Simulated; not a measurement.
# Bands by layer and vacuum level of bilayer T-GeI2, part 2 of 3

How far below the vacuum do the levels of bilayer T-GeI2 lie, and where along the normal do they sit?

DFT, PBEsol, plane-wave PAW, default files, scalar-relativistic (the session's first sound run).

So far: Starting point; Layer-resolved bands, DOS and potential.

## (2) Layer-resolved bands, DOS and potential (continued)

Maxima picked by a test of local sharpness, so broad peaks and shoulders can be missing; peaks within 0.45 eV of a curve's cut are left out. Valence peaks, by row, the first 40 of 46 rows:

| photon energy (eV) | binding energy (eV) | height (% of the maximum within 13 eV) | main shell | its share (%) |
| --- | --- | --- | --- | --- |
| 21.2 | 7.709 | 10.51 | I 5p | 99.57 |
| 21.2 | 4.059 | 33.45 | I 5p | 86.93 |
| 21.2 | 3.209 | 60.66 | I 5p | 90.25 |
| 21.2 | 1.859 | 100 | I 5p | 96.83 |
| 21.2 | 1.509 | 94.69 | I 5p | 98.9 |
| 21.2 | 1.109 | 72.34 | I 5p | 99.27 |
| 21.2 | 0.5588 | 47.42 | I 5p | 99.07 |
| 21.2 | 0.2088 | 39.36 | I 5p | 99.27 |
| 150 | 24.26 | 2685 | Ge 3d | 100 |
| 150 | 12.16 | 100 | I 5s | 93.93 |
| 150 | 7.709 | 32.98 | Ge 4s | 68.05 |
| 150 | 4.059 | 22.04 | I 5p | 72 |
| 150 | 3.209 | 38.64 | I 5p | 78.26 |
| 150 | 1.909 | 61.42 | I 5p | 91.01 |
| 150 | 1.459 | 55.2 | I 5p | 93.09 |
| 150 | 1.109 | 43.2 | I 5p | 93.2 |
| 150 | 0.5588 | 35.16 | I 5p | 73.99 |
| 150 | 0.2088 | 29.93 | I 5p | 72.73 |
| 400 | 24.26 | 2172 | Ge 3d | 99.99 |
| 400 | 12.16 | 100 | I 5s | 93 |
| 400 | 7.709 | 39.58 | Ge 4s | 67.9 |
| 400 | 4.059 | 32.09 | I 5p | 71.8 |
| 400 | 3.159 | 55.78 | I 5p | 77.74 |
| 400 | 1.859 | 83.93 | I 5p | 90.85 |
| 400 | 1.509 | 78.79 | I 5p | 94.14 |
| 400 | 1.109 | 60.11 | I 5p | 94.39 |
| 400 | 0.5588 | 48 | I 5p | 77.43 |
| 400 | 0.2088 | 40.49 | I 5p | 76.31 |
| 1487 | 24.26 | 416 | Ge 3d | 99.97 |
| 1487 | 12.16 | 100 | I 5s | 95.41 |
| 1487 | 7.709 | 42.34 | Ge 4s | 68.6 |
| 1487 | 4.059 | 35.09 | I 5p | 79.35 |
| 1487 | 3.159 | 62.43 | I 5p | 83.54 |
| 1487 | 1.859 | 92.79 | I 5p | 93.25 |
| 1487 | 1.509 | 92.89 | I 5p | 95.98 |
| 1487 | 0.5588 | 55.14 | I 5p | 80.15 |
| 1487 | 0.2088 | 46.18 | I 5p | 79.01 |
| 9252 | 24.26 | 12.7 | Ge 3d | 99.21 |
| 9252 | 12.16 | 100 | I 5s | 98.26 |
| 9252 | 7.709 | 30.97 | Ge 4s | 71.76 |

From the valence-band maximum. Planar mean, electrostatic potential against z:

| z (Å) | planar mean, electrostatic potential (eV) |
| --- | --- |
| 0.0 | 5.56 |
| 0.5 | 5.56 |
| 1.0 | 5.56 |
| 1.5 | 5.56 |
| 2.0 | 5.56 |
| 2.5 | 5.56 |
| 3.0 | 5.56 |
| 3.5 | 5.56 |
| 4.0 | 5.55 |
| 4.5 | 5.55 |
| 5.0 | 5.53 |
| 5.5 | 5.43 |
| 6.0 | 5.01 |
| 6.5 | 3.04 |
| 7.0 | -0.748 |
| 7.5 | -0.766 |
| 8.0 | -1.91 |
| 8.5 | -1.56 |
| 9.0 | -3.54 |
| 9.5 | -3.91 |
| 10.0 | -1.72 |
| 10.5 | -2.05 |
| 11.0 | -0.875 |
| 11.5 | -0.963 |
| 12.0 | 2.27 |
| 12.5 | 4.47 |
| 13.0 | 3.60 |
| 13.5 | -0.283 |
| 14.0 | -0.824 |
| 14.5 | -1.71 |
| 15.0 | -1.62 |
| 15.5 | -3.08 |
| 16.0 | -4.16 |
| 16.5 | -1.99 |
| 17.0 | -1.94 |
| 17.5 | -1.02 |
| 18.0 | -0.975 |
| 18.5 | 1.43 |
| 19.0 | 4.60 |
| 19.5 | 5.34 |
| 20.0 | 5.51 |
| 20.5 | 5.54 |
| 21.0 | 5.55 |
| 21.5 | 5.55 |
| 22.0 | 5.56 |
| 22.5 | 5.56 |
| 23.0 | 5.56 |
| 23.5 | 5.56 |
| 24.0 | 5.56 |
| 24.5 | 5.56 |
| 25.0 | 5.56 |

Shapes are the site's partial DOS without matrix elements, which overweights lines from ligand s bands. Table of intensity by emission energy less the core level's binding energy, zero at the valence-band maximum; read off at these points; values in % of the unpolarised maximum:

| emission energy less the core level's binding energy (eV) | Ge K-beta valence | Ge K-beta valence, E along x | Ge K-beta valence, E along y | Ge K-beta valence, E along z | Ge L3-N1 |
| --- | --- | --- | --- | --- | --- |
| -26.0 | 0.446 | 0.445 | 0.445 | 0.448 | 0.159 |
| -25.0 | 0.500 | 0.499 | 0.499 | 0.501 | 0.178 |
| -24.0 | 0.563 | 0.562 | 0.562 | 0.564 | 0.202 |
| -23.0 | 0.637 | 0.636 | 0.636 | 0.640 | 0.230 |
| -22.0 | 0.731 | 0.729 | 0.729 | 0.734 | 0.266 |
| -21.0 | 0.851 | 0.849 | 0.849 | 0.855 | 0.311 |
| -20.0 | 1.01 | 1.01 | 1.01 | 1.01 | 0.371 |
| -19.0 | 1.23 | 1.23 | 1.23 | 1.23 | 0.451 |
| -18.0 | 1.54 | 1.54 | 1.54 | 1.54 | 0.565 |
| -17.0 | 2.03 | 2.04 | 2.04 | 2.02 | 0.741 |
| -16.0 | 2.87 | 2.90 | 2.90 | 2.83 | 1.05 |
| -15.0 | 4.56 | 4.63 | 4.63 | 4.42 | 1.73 |
| -14.0 | 8.52 | 8.73 | 8.73 | 8.10 | 4.11 |
| -13.0 | 16.5 | 16.5 | 16.5 | 16.3 | 10.1 |
| -12.3 | 19.9 | 19.4 | 19.4 | 21.0 | 9.66 |
| -12.0 | 19.2 | 18.5 | 18.5 | 20.6 | 8.14 |
| -11.0 | 11.8 | 11.3 | 11.3 | 12.9 | 5.17 |
| -10.0 | 7.62 | 7.37 | 7.37 | 8.11 | 7.52 |
| -9.0 | 6.91 | 6.76 | 6.76 | 7.21 | 20.7 |
| -8.0 | 8.21 | 8.06 | 8.06 | 8.51 | 81.1 |
| -7.0 | 11.9 | 11.7 | 11.7 | 12.4 | 75.6 |
| -6.0 | 21.3 | 20.7 | 20.7 | 22.4 | 20.0 |
| -5.0 | 45.6 | 44.2 | 44.2 | 48.4 | 7.45 |
| -4.0 | 84.6 | 83.4 | 83.4 | 86.9 | 5.56 |
| -3.2 | 99.9 | 100 | 100 | 99.6 | 6.62 |
| -3.0 | 99.4 | 99.8 | 99.8 | 98.6 | 6.92 |
| -2.0 | 75.4 | 76.8 | 76.8 | 72.7 | 10.9 |
| -1.0 | 41.1 | 43.0 | 43.0 | 37.2 | 26.6 |
| 0.0 | 20.5 | 21.7 | 21.7 | 18.2 | 26.4 |
| 1.0 | 11.0 | 11.5 | 11.5 | 10.1 | 5.95 |

Shapes are the site's partial DOS without matrix elements, which overweights lines from ligand s bands. Emission peaks, by row:

| line | energy (eV) | height (%) |
| --- | --- | --- |
| Ge K-beta valence | -12.31 | 19.94 |
| Ge K-beta valence | -3.159 | 100 |
| Ge K-beta valence, E along x | -12.36 | 19.43 |
| Ge K-beta valence, E along x | -3.109 | 100.2 |
| Ge K-beta valence, E along y | -12.36 | 19.43 |
| Ge K-beta valence, E along y | -3.109 | 100.2 |
| Ge K-beta valence, E along z | -12.21 | 21.08 |
| Ge K-beta valence, E along z | -3.209 | 99.61 |
| Ge L3-N1 | -12.71 | 10.71 |
| Ge L3-N1 | -7.559 | 100 |
| Ge L3-N1 | -0.4588 | 33.77 |

Recipe: projected DOS times atomic cross section and asymmetry factor (unpolarised light, 60° from the beam), occupied states only, Fermi edge at 300 K, a Lorentzian width of 0.05 eV growing by 0.03 eV per eV of binding energy, and a resolution of 0.1 eV. Each atom is damped by exp[−depth/(λ cos θ)], θ = 75° from the normal, λ from the universal curve. Curves are cut 10 eV under the photon energy, above any shell that the free atom's threshold puts out of reach, or at the lower edge of the window: 11.1 eV at 21.2 eV, 26.2 eV at 150 eV, 26.2 eV at 400 eV, 26.2 eV at 1486.7 eV and 26.2 eV at 9251.7 eV. Matrix elements of the solid and inelastic losses aren't modelled, nor non-dipole terms, which matter above 3 keV.

How the area divides among the shells (%):

| shell | 21.2 eV | 150 eV | 400 eV | 1486.7 eV | 9251.7 eV |
| --- | --- | --- | --- | --- | --- |
| I 5s | 0.0 | 3.0 | 3.5 | 12.1 | 39.2 |
| I 5p | 95.1 | 3.8 | 6.4 | 25.0 | 43.0 |
| Ge 4s | 0.0 | 0.9 | 1.3 | 4.6 | 11.1 |
| Ge 4p | 4.9 | 0.4 | 0.8 | 2.2 | 1.5 |
| Ge 3d | 0.0 | 92.0 | 88.1 | 56.1 | 5.3 |

Regions along c: top from 15.0 to 21.6 Å, middle from 10.2 to 15.0 Å.

States with weight above 0.08 nearest the zero at K of the zone, within the window kept, -7.0 to 5.0 eV (levels that the program groups as degenerate share a row):

| E (eV) | weight, total | weight, top | weight, middle |
| --- | --- | --- | --- |
| -3.71 | 1.00 | 0.27 | 0.47 |
| -3.69 | 2.00 | 0.75 | 0.50 |
| -3.48 | 1.00 | 0.30 | 0.39 |
| -2.12 | 2.00 | 0.66 | 0.69 |
| -1.50 | 2.00 | 0.57 | 0.86 |
| -0.82 | 1.00 | 0.30 | 0.39 |
| -0.33 | 1.00 | 0.30 | 0.41 |
| 3.07 | 2.00 | 0.76 | 0.48 |
| 3.72 | 1.00 | 0.34 | 0.33 |
| 3.79 | 2.00 | 0.76 | 0.47 |

States with weight above 0.08 nearest the zero at Γ of the zone, within the window kept, -7.0 to 5.0 eV (levels that the program groups as degenerate share a row):

| E (eV) | weight, total | weight, top | weight, middle |
| --- | --- | --- | --- |
| -1.67 | 1.00 | 0.38 | 0.23 |
| -1.36 | 2.00 | 0.38 | 1.25 |
| -1.26 | 2.00 | 0.68 | 0.64 |
| -1.08 | 2.00 | 0.78 | 0.43 |
| -0.99 | 2.00 | 0.50 | 1.00 |
| -0.89 | 1.00 | 0.39 | 0.21 |
| -0.10 | 1.00 | 0.30 | 0.41 |
| 1.95 | 1.00 | 0.35 | 0.30 |
| 2.12 | 1.00 | 0.33 | 0.34 |
| 2.52 | 2.00 | 0.80 | 0.40 |

States with weight above 0.08 nearest the zero at M of the zone, within the window kept, -7.0 to 5.0 eV (levels that the program groups as degenerate share a row):

| E (eV) | weight, total | weight, top | weight, middle |
| --- | --- | --- | --- |
| -2.73 | 1.00 | 0.37 | 0.26 |
| -2.71 | 1.00 | 0.29 | 0.43 |
| -2.57 | 1.00 | 0.35 | 0.30 |
| -2.14 | 1.00 | 0.31 | 0.38 |
| -1.65 | 1.00 | 0.34 | 0.32 |
| -1.46 | 1.00 | 0.30 | 0.40 |
| -1.37 | 1.00 | 0.32 | 0.37 |
| -1.20 | 1.00 | 0.26 | 0.49 |
| -0.86 | 1.00 | 0.31 | 0.37 |
| 2.54 | 1.00 | 0.35 | 0.31 |

The largest force component on a free atom is 0.060 eV/Å, a little over the usual target of 0.03 eV/Å.

## (3) With spin–orbit coupling

This step: DFT, PBEsol, plane-wave PAW, default files, with spin-orbit coupling.

Spin–orbit coupling splits and shifts levels of heavy atoms, so the bands are solved again with spinors.

input.yaml

```yaml
crystal:
  lattice:
    - [4.1300000002, 0.0, 0.0]
    - [-2.0650000001, 3.5766849178, 0.0]
    - [0.0, 0.0, 25.185]
  atoms:
    - { symbol: I, position: [0.3333333333, 0.6666666667, 0.7004005681] }
    - { symbol: Ge, position: [0.0, 0.0, 0.6310210217] }
    - { symbol: I, position: [0.6666666667, 0.3333333333, 0.5616307524] }
    - { symbol: I, position: [0.3333333333, 0.6666666667, 0.4383692476] }
    - { symbol: Ge, position: [0.0, 0.0, 0.3689789783] }
    - { symbol: I, position: [0.6666666667, 0.3333333333, 0.2995994319] }
kpoints:
  mp_grid: { grid: [6, 6, 1] }
  band_path:
    path:
      - [0.3333333333333, 0.3333333333333, 0.0]
      - [0.0, 0.0, 0.0]
      - [0.5, 0.0, 0.0]
      - [0.3333333333333, 0.3333333333333, 0.0]
    npoints: 20
scf:
  occupations: { method: fermi_dirac, width: 0.02 }
  n_extra_bands: 24
hamiltonian:
  xc: pbesol
  pseudopotentials: { kind: paw_fr }
output:
  forces: true
  write_potential: true
  volumetric_format: []
  fatbands: true
magnetization:
  noncollinear: true
  spin_orbit: true
```

Started as:

```bash
$ dft run input.yaml --threads 2 --pin off --max-ram 6144MiB --backend cpu --events-out ev --progress --plain --runs-dir out
```

Numbers of over 12 decimals in the logs are rounded to 6 here.

Log:

```text
[...]
non-collinear run that drives no moment, with spin-orbit: no starting moment large enough to seed its density (crystal.atoms[].spin), no starting occupations that ask for one, no magnetisation constraint and no magnetic field, so the semilocal B_xc is pinned to zero
Crystal: 6 atoms, lattice volume = 372.025 Å³
Basis set: ecut = 420 eV, 7189 PW (Γ), exchange–correlation on 60×60×360 points (8 copies of the dense FFT grid, shifted against one another)
Bands: 120, of which v1, the nominal top of the filled ones, is band 96 counted from 1 (95 counted from 0)
Symmetry: 12 space group operations + 12 with time reversal
[...]
k-points: 7 of 36
Projection manifold: j_resolved (fully-relativistic pseudo-atomic orbitals)
[...]
iter 1 solved again at ethr=3.64e-4 eV; its pass at ethr=3.10e-3 eV (dr2=3.50e-1 eV) is discarded
SCF iter   1: F=—  HF=-38250.234442 eV  |F-HF|=—  |Δ(HF+E_count)|=         —  Δρ=8.28e-3  dr2=3.29e-1  dr2_m=0.00e0 (ungated)  ethr=3.64e-4  |M|=0.00e0 ∫|m|=0.00e0 μB  |m|>n=0.0e0 m-floor=0.0e0 τ_xc=0.0e0  β_m=0.30  ⟨swp⟩=3.7  Hψ=2848  notcnv=0
[...]
spin=Noncollinear: Resta preconditioning applied to the charge; magnetization (m_x, m_y, m_z) channels mix plain (no charge-response kernel on spin).
SCF iter   2: F=—  HF=-38250.184713 eV  |F-HF|=—  |Δ(HF+E_count)|=   4.97e-2  Δρ=5.74e-3  dr2=1.31e-1  dr2_m=0.00e0 (ungated)  ethr=3.42e-4  |M|=0.00e0 ∫|m|=0.00e0 μB  |m|>n=0.0e0 m-floor=0.0e0 τ_xc=0.0e0  β_m=0.56  ⟨swp⟩=2.7  Hψ=516  notcnv=0
[...]
SCF iter   9: F=-38250.163883 eV  HF=-38250.163883 eV  |F-HF|=7.39e-9  |Δ(HF+E_count)|=   7.20e-8  Δρ=1.24e-6  dr2=7.61e-9  dr2_m=0.00e0 (ungated)  ethr=1.04e-10  |M|=0.00e0 ∫|m|=0.00e0 μB  |m|>n=0.0e0 m-floor=0.0e0 τ_xc=0.0e0  ⟨swp⟩=17.7  Hψ=3498  notcnv=0
SCF 1 converged in 9 iterations: F = -38250.163883 eV  dr2 = 7.61e-9
[...]
NSCF: frozen V_eff on 61 k-points
SCF converged after 9 iterations
Magnetization: |M| = 0.0000 μB,  M = (+0.0000, +0.0000, +0.0000) μB
Absolute magnetization: 0.0000 μB (∫|m|)
  site 0: m = (+0.0000, +0.0000, +0.0000) μB, |m| = 0.0000 μB  (R = 1.22 Å)
  site 1: m = (+0.0000, +0.0000, +0.0000) μB, |m| = 0.0000 μB  (R = 1.22 Å)
  site 2: m = (+0.0000, +0.0000, +0.0000) μB, |m| = 0.0000 μB  (R = 1.22 Å)
  site 3: m = (+0.0000, +0.0000, +0.0000) μB, |m| = 0.0000 μB  (R = 1.22 Å)
  site 4: m = (+0.0000, +0.0000, +0.0000) μB, |m| = 0.0000 μB  (R = 1.22 Å)
  site 5: m = (+0.0000, +0.0000, +0.0000) μB, |m| = 0.0000 μB  (R = 1.22 Å)
Free energy (F): -38250.163883 eV
[...]
Internal energy: -38250.163883 eV  (E = F + TS)
E sigma→0 (E₀):  -38250.163883 eV
Fermi energy:    1.981853 eV
[...]
--- Forces (eV/Å), atoms counted from 1 ---
  atom   1  I      0.00000000    -0.00000000     0.07717599
  atom   2  Ge     0.00000000     0.00000000     0.03279448
  atom   3  I      0.00000000     0.00000000     0.01945453
  atom   4  I      0.00000000    -0.00000000    -0.01945453
  atom   5  Ge    -0.00000000    -0.00000000    -0.03279448
  atom   6  I     -0.00000000     0.00000000    -0.07717599
  max |Σ_I F_I| component: 3.47e-18 eV/Å
--- Band table (eV; the first three rows and the last of 7) ---
  k-point 0: bands = [... 92 lower, 0.3301, 0.3301, 0.9969, 0.9969, 2.8753, 2.8753, 3.0217, 3.0217, ... 20 higher]
  k-point 1: bands = [... 92 lower, 0.8355, 0.8355, 1.0523, 1.0523, 3.2377, 3.2377, 3.5337, 3.5337, ... 20 higher]
  k-point 2: bands = [... 92 lower, 0.1854, 0.1854, 0.5001, 0.5001, 3.5180, 3.5180, 3.8448, 3.8448, ... 20 higher]
  k-point 6: bands = [... 92 lower, 0.1756, 0.1756, 0.6784, 0.6784, 4.0229, 4.0229, 4.0426, 4.0426, ... 20 higher]
```

Elapsed: 10 min, on 2 threads of Arm Neoverse V2, shared host; peak memory 3.1 GiB; 20 min of CPU time.

Numbers from this step:

```yaml
free_energy: -38250.1639 eV
fermi_energy: 1.982 eV
gap_on_the_k_mesh: 1.823 eV
gap_on_the_path: 1.815 eV
least_direct_gap_on_the_path: 1.878 eV
valence_top_on_path: 0.0085 eV
ionisation_potential_upper_face: 5.453 eV
upper_vacuum_level_less_the_lowest_empty_level_kohn_sham_affinity: 3.630 eV
ionisation_potential_lower_face: 5.453 eV
```

Electronic bands along the path, in eV, zero at the valence-band maximum; v1 is the highest filled band, c1 the lowest empty one:

| point | v4 | v3 | v2 | v1 | c1 | c2 | c3 | c4 |
| --- | --- | --- | --- | --- | --- | --- | --- | --- |
| K | -0.88 | -0.88 | -0.37 | -0.37 | 2.97 | 2.97 | 2.99 | 2.99 |
| halfway | -0.28 | -0.28 | -0.23 | -0.23 | 2.63 | 2.63 | 2.76 | 2.76 |
| Γ | -0.72 | -0.72 | -0.06 | -0.06 | 1.82 | 1.82 | 1.97 | 1.97 |
| halfway | -0.58 | -0.58 | -0.21 | -0.21 | 2.34 | 2.34 | 2.71 | 2.71 |
| M | -1.23 | -1.23 | -0.77 | -0.77 | 2.42 | 2.42 | 2.78 | 2.78 |
| halfway | -0.69 | -0.69 | -0.64 | -0.64 | 2.92 | 2.92 | 3.05 | 3.05 |
| K | -0.88 | -0.88 | -0.37 | -0.37 | 2.97 | 2.97 | 2.99 | 2.99 |

The two runs compared:

| quantity | this run | base run | difference |
| --- | --- | --- | --- |
| ionisation potential, upper face (eV) | 5.4526 | 5.5554 | -0.103 |
| upper vacuum level less the lowest empty level (Kohn–Sham affinity) (eV) | 3.6296 | 3.6089 | 0.0207 |
| gap on the k-mesh (eV) | 1.8230 | 1.9465 | -0.124 |

The two runs differ clearly in the gap on the k-mesh: 1.82 eV against 1.95 eV.

[end of part 2 of 3]

[Logs are printed without paths, hosts, clocks, repeated set-up lines and the standing remarks that a program may print on its own settings, such as how far it seeks lower states.]

[Hosts, paths, dates, database ids (printed as entryN), source tags and the programs' standing remarks are cut or masked in the printed files.]

[Maps of the electrostatic potential energy from the program leave out the sawtooth potential of an applied field or a dipole correction, so their vacuum need not be flat; work functions include it.]
